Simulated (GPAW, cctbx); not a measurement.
## Bonding in LiCl as X-rays see it

Aim: compute the bonding part of the density of LiCl, find which reflections carry it, and see how it biases an ordinary refinement.

**Measured cell.** a = 5.1419 Å at 300 K, by synchrotron powder X-ray diffraction, Rietveld refinement (“Pseudo-ternary LiBH4-LiCl-P2S5 system as structurally disordered bulk electrolyte for all-solid-state lithium batteries”, 2020, arxiv:2006.02360).

The structure was built from the rock-salt structure type, with a starting volume within about 10 % of a database entry's, and then relaxed; it need not be the stable form. All numbers below are calculated, apart from the measured values cited.

## 1. Find the equilibrium geometry

The density hangs on the geometry, so cell and atoms are relaxed first, with the symmetry held. The cutoff is set higher than for the density because stress converges slowly with plane waves.

Settings: GPAW 26.7.0, PBE, 670 eV, 5×5×5 k-points, Fermi–Dirac width 0.05 eV, BFGS to 0.03 eV/Å.

```text
cell
1.0
     0.000000000    2.672490692    2.672490692
     2.672490692    0.000000000    2.672490692
     2.672490692    2.672490692    0.000000000
Li Cl
1 1
Direct
0.000000000 0.000000000 0.000000000
0.500000000 0.500000000 0.500000000
```

```console
$ OMP_NUM_THREADS=1 mpirun -n 4 gpaw python run.py > gpaw.log
```

```text
BFGS:    0       -7.314512        0.334327
BFGS:    1       -7.319066        0.315161
BFGS:    2       -7.350178        0.058168
BFGS:    3       -7.351320        0.007428
cell  3.6475 3.6475 3.6475  60.00 60.00 60.00
volume 34.314 A^3, largest force 0.000 eV/A, largest stress 0.07 GPa
```

After 3 steps the volume has changed by -10.1 % and the energy by -0.037 eV; the largest stress left is 0.07 GPa. It took 9.6 s on 4 cores of Arm Neoverse V1 (shared host), peak memory 0.62 GiB.

Relaxed structure: Fm-3m (no. 225), a = 5.1584 Å, b = 5.1584 Å, c = 5.1584 Å, α = 90.00°, β = 90.00°, γ = 90.00°.

| atom | mult. | x | y | z |
| --- | --- | --- | --- | --- |
| Cl1 | 4 | 1/2 | 0 | 0 |
| Li1 | 4 | 0 | 0 | 0 |

The relaxed a is +0.3 % from the measured value; the calculation has no thermal expansion or zero-point motion.

## 2. Density and charge transfer

X-rays see the whole electron density, so the PAW density is rebuilt with its core regions. Subtracting spherical free atoms from the same code cancels the cores and leaves the deformation density Δρ, the part due to bonding.

Settings: PBE, 550 eV, 6×6×6 k-points, Fermi–Dirac width 0.05 eV; primitive cell of 2 atoms.

```console
$ OMP_NUM_THREADS=1 mpirun -n 4 gpaw python run.py > gpaw.log
```

```text
|iter:   1|       0s |   -7.337017 | -0.89 |       |
|iter:   2|       0s |   -7.336422 | -2.69 | -1.28 |
|iter:   3|       0s |   -7.341976 | -2.63 | -1.31 |
|iter:   4|       0s |   -7.345555 | -3.78 | -1.87 |
|iter:   5|       0s |   -7.345865c| -4.65 | -2.52 |
|iter:   6|       0s |   -7.345878c| -5.72 | -3.22 |
|iter:   7|       1s |   -7.345878c| -7.53c| -4.29c|
```

```text
grid (40, 40, 40)  electrons 20.000  moved by bonding 0.236 e
deformation density beyond 0.5 A of the nuclei: max 0.048, min -0.019 e/A^3
atom        x       y       z   Voronoi charge  moment
Cl1    0.5000  0.5000  0.5000     -0.167       0.00
Li2    0.0000  0.0000  0.0000      0.167       0.00
mean inner potential of superposed free atoms 11.533 V
total magnetic moment 0.000 muB
```

Deformation density in a plane through the shortest contact of the Cl atom at the origin, in 0.01 e/Å³ (clipped at ±99); x from -1.6 to 4.2 Å, y from 2.4 down to -2.4 Å:

```text
  4   2   0   0   .   .  -1   1   3   4   .   .  -1   5   3   0
  2   0  -1  -1   0  -1  -1   0   2   3   2   2   3   3   1  -1
  0  -1  -1  -1   0   0  -1  -1   0   2   4   4   3   1  -1  -1
 -1  -1   0   2   3   2   0  -1  -1   0   1   2   1  -1  -1  -1
 -1   0   2   4   5   4   2   1  -1  -1  -1   0  -1  -1  -1   1
  0   2   4   1   .   0   4   3   0  -1   0   .  -1  -1   1   3
  0   3   5   .   .   .   4   4   1   0   .   .   .   0   2   4
  0   2   4   1   .   0   4   3   0  -1   0   .  -1  -1   1   3
 -1   0   2   4   5   4   2   1  -1  -1  -1   0  -1  -1  -1   1
 -1  -1   0   2   3   2   0  -1  -1   0   1   2   1  -1  -1  -1
  0  -1  -1  -1   0   0  -1  -1   0   2   4   4   3   1  -1  -1
  2   0  -1  -1   0  -1  -1   0   2   3   2   2   3   3   1  -1
  4   1   0   0   .   .  -1   1   3   4   .   .  -1   5   3   0
```

Atoms in or within 0.15 Å of the plane: Cl (0.0, 0.0), Li (2.6, 0.0) Å. Dots mark points within about 0.45 Å of a nucleus; large values next to them are atomic features.

Cl gains most (-0.17 e) and Li loses most (+0.17 e), as electronegativity suggests. Such charges fall far short of formal ones, since overlapping free atoms already put density on their neighbours. Along the shortest contact from the Cl atom at the map's origin, Cl–Li at 2.58 Å, Δρ is +0.02 e/Å³ at the midpoint and highest, +0.05, 0.89 Å from Cl (points within 0.5 Å of a nucleus left out): little piles up between the atoms, as in an ionic contact (the run has a band gap). Point values carry grid noise of about 0.01 e/Å³. The run needed 7 iterations, 4.4 s.

## 3. Structure factors

The Fourier components of Δρ, added to those of the free atoms, give the static X-ray structure factors; the Mott–Bethe relation turns them into the Fourier components V of the potential that fast electrons feel.

```text
static structure factors of the conventional cell: F in electrons, V (Mott-Bethe) in volts
   h  k  l      d  |F| table  |F| free   |F| DFT   change   |V| free  |V| DFT  change %
   1  1  1  2.9782    44.672    44.727    45.232    0.505     3.339    3.189     -4.5
   0  2  0  2.5792    55.741    55.785    56.206    0.421     5.379    5.286     -1.7
   0  2  2  1.8238    46.635    46.689    46.509   -0.180     3.700    3.720      0.5
   1  3  1  1.5553    30.977    31.086    30.923   -0.163     2.013    2.026      0.7
   2  2  2  1.4891    41.641    41.668    41.418   -0.250     2.838    2.857      0.7
   0  4  0  1.2896    38.453    38.436    38.416   -0.020     2.308    2.309      0.0
   1  3  3  1.1834    26.960    27.005    26.943   -0.062     1.356    1.359      0.2
   0  4  2  1.1535    36.171    36.110    36.054   -0.056     1.950    1.952      0.1
   2  4  2  1.0530    34.378    34.287    34.234   -0.053     1.692    1.694      0.1
   1  5  1  0.9927    25.026    25.014    25.047    0.033     1.020    1.019     -0.1
   3  3  3  0.9927    25.026    25.014    25.015    0.001     1.020    1.020     -0.0
   0  4  4  0.9119    31.537    31.433    31.418   -0.014     1.349    1.349      0.0
```

The largest X-ray change is +0.51 e on 111, 1.1 % of |F|. For electrons V goes as (Z − F)/g², so a change of F counts against Z − F, which is small at low angle and wherever the atoms' terms cancel: |V| of 111 moves by -4.5 % (3.34 to 3.19 V) against +1.1 % in |F|. The last three rows change by 0.03 e or less, against 0.51 e at the top: the effect is concentrated at low angle. The tabulated Hartree–Fock atoms differ from the free DFT atoms by up to 0.11 e, so the choice of reference atom matters too.

## 4. Convergence

Cutoff and k-mesh: one is changed at a time, to find what the result needs.

| run | ΔF 111 (e) | ΔF 020 (e) | ΔF 222 (e) | q(Cl) (e) | moved (e) | time |
| --- | --- | --- | --- | --- | --- | --- |
| 550 eV 6×6×6 | +0.505 | +0.421 | -0.250 | -0.167 | 0.236 | 4.4 s |
| 250 eV 6×6×6 | +0.503 | +0.419 | -0.254 | -0.166 | 0.234 | 3.8 s |
| 350 eV 6×6×6 | +0.503 | +0.420 | -0.252 | -0.166 | 0.233 | 3.9 s |
| 750 eV 6×6×6 | +0.505 | +0.421 | -0.250 | -0.167 | 0.237 | 5 s |
| 550 eV 3×3×3 | +0.530 | +0.447 | -0.257 | -0.174 | 0.245 | 4 s |
| 550 eV 4×4×4 | +0.509 | +0.425 | -0.251 | -0.168 | 0.238 | 4.2 s |

Within 0.01 e of the base on all three: 250 eV 6×6×6, 350 eV 6×6×6, 550 eV 4×4×4 and 750 eV 6×6×6. The largest error, 0.026 e, comes with 550 eV 3×3×3. Times are from shared hosts.

## 5. What a spherical-atom refinement makes of it

Routine crystallography fits spherical atoms. To see the bias, intensities are simulated from tabulated atoms plus the DFT change ΔF, so that bonding alone can misfit (1138 reflections of the full sphere, merged to the counts below, to 0.5 Å, 0.5 % proportional noise plus counting noise, assumed isotropic U as listed, Δρ smeared by the mean U) and refined with cctbx over different ranges.

| range | data | R1 | GooF | U Cl1 (true 0.0058) | U Li1 (true 0.0084) | largest shift (Å) | Δρ max, min (e/Å³) |
| --- | --- | --- | --- | --- | --- | --- | --- |
| all data | 48 | 0.0024 | 1.94 | 0.0058 | 0.0087 | 0.0000 | 0.04, -0.03 |
| low resolution, d > 0.84 | 15 | 0.0035 | 3.33 | 0.0058 | 0.0086 | 0.0000 | 0.04, -0.03 |
| high order, d < 0.75 | 30 | 0.0014 | 0.86 | 0.0058 | 0.0087 | 0.0000 | 0.01, -0.02 |
| occupancies free, d > 0.7 | 22 | 0.0029 | 2.78 | 0.0057 | 0.0083 | 0.0000 | 0.04, -0.03 |

With all data GooF is 1.94, so the misfit of spherical atoms stands above the noise; the top residual peak lies 0.87 Å from Cl and 1.70 Å from Li. No U is off by more than 3 s.u. at low resolution. Symmetry fixes every coordinate, so the shifts are zero by construction. With Cl1 held at 1 and the scale free, the other occupancies refine to Li1 0.993(0.011), within three s.u. of full.

## 6. Answer

Bonding moves 0.24 e in the primitive cell of LiCl and changes the structure factors of the conventional cell in the table above by at most 0.51 e (111, 1.1 %). The shortest bond, Cl–Li, has Δρ = +0.02 e/Å³ at its midpoint, which with the charge transfer marks a mainly ionic contact. Within 0.01 e of the base on all three: 250 eV 6×6×6, 350 eV 6×6×6, 550 eV 4×4×4 and 750 eV 6×6×6. The largest error, 0.026 e, comes with 550 eV 3×3×3. With all data GooF is 1.94, so the misfit of spherical atoms stands above the noise. Limits: static density, frozen cores, no spin–orbit coupling.

[Outputs are excerpts: Python notices, other lines and further rows are left out; steps that failed or that the build refused (PBEsol, TPSS) are not shown.]

[Logs are printed without paths, hosts, clocks, repeated set-up lines and the standing remarks that a program may print on its own settings, such as how far it seeks lower states.]
